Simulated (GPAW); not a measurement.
Records of electronic-structure calculations.

```json
{"subject": "How LiCl absorbs and reflects light", "lattice_ang": [[0.0, 2.5648, 2.5648], [2.5648, 0.0, 2.5648], [2.5648, 2.5648, 0.0]], "atoms": [["Cl", 0.5, 0.5, 0.5], ["Li", 0.0, 0.0, 0.0]], "method": "DFT, PBE, plane-wave PAW (GPAW data sets), scalar-relativistic, RPA, optical limit (and 1 further level or step)", "program": "GPAW 26.7.0", "settings_of_one_run": "response mesh 12×12×12, line width 0.15 eV, local field cutoff 50 eV, cutoff 500 eV, RPA kernel", "cost": "2 runs, 46 s in all on 1 thread of Arm Neoverse V1, shared host (the runs of this entry)", "notes": "The database entry behind the starting cell differs from later determinations by our own check (0.1 to 0.3 % short, probably kX units). Excitons and phonon-assisted transitions are missing; PBE gaps are as a rule too small, which pulls the onset down and ε∞ up. Distinct maxima of Im ε, read by a parabola through the highest points, lie at 8.02 eV (3.8), 8.69 eV (4.2), 10.94 eV (3.3) and 11.96 eV (3.3).", "results": {"electronic_dielectric_constant_eps_infinity_mean_over_x_y_and_z_by_symmetry_where_fewer_were_run_rpa": "2.73", "main_peak_of_im_epsilon_first_axis": "8.69 eV"}}
```

```json
{"subject": "How BeTe absorbs and reflects light", "lattice_ang": [[0.0, 2.77, 2.77], [2.77, 0.0, 2.77], [2.77, 2.77, 0.0]], "atoms": [["Te", 0.75, 0.75, 0.75], ["Be", 0.0, 0.0, 0.0]], "method": "DFT, PBE, plane-wave PAW (GPAW data sets), scalar-relativistic, RPA, optical limit", "program": "GPAW 26.7.0", "settings": "response mesh 11×11×11, line width 0.15 eV, local field cutoff 50 eV, cutoff 500 eV, RPA kernel", "cost": "1 run, 4.8 s in all on 1 thread of Arm Neoverse V1, shared host (the runs of this entry)", "notes": "The database entry behind the starting cell differs from later determinations by our own check (an axis about 1.5 % short against later determinations). Excitons and phonon-assisted transitions are missing; PBE gaps are as a rule too small, which pulls the onset down and ε∞ up. Distinct maxima of Im ε, read by a parabola through the highest points, lie at 5.07 eV (21), 5.87 eV (17) and 7.83 eV (5.7). Spin-orbit coupling is left out although heavy atoms are present.", "results": {"electronic_dielectric_constant_eps_infinity_mean_over_x_y_and_z_by_symmetry_where_fewer_were_run_rpa": "7.03", "main_peak_of_im_epsilon_first_axis": "5.07 eV"}}
```

[Machine, clock and banner lines and Python warnings are left out of the logs.]

[Logs are printed without paths, hosts, clocks, repeated set-up lines and the standing remarks that a program may print on its own settings, such as how far it seeks lower states.]

[Hosts, paths, dates, database ids (printed as entryN), source tags and the programs' standing remarks are cut or masked in the printed files.]
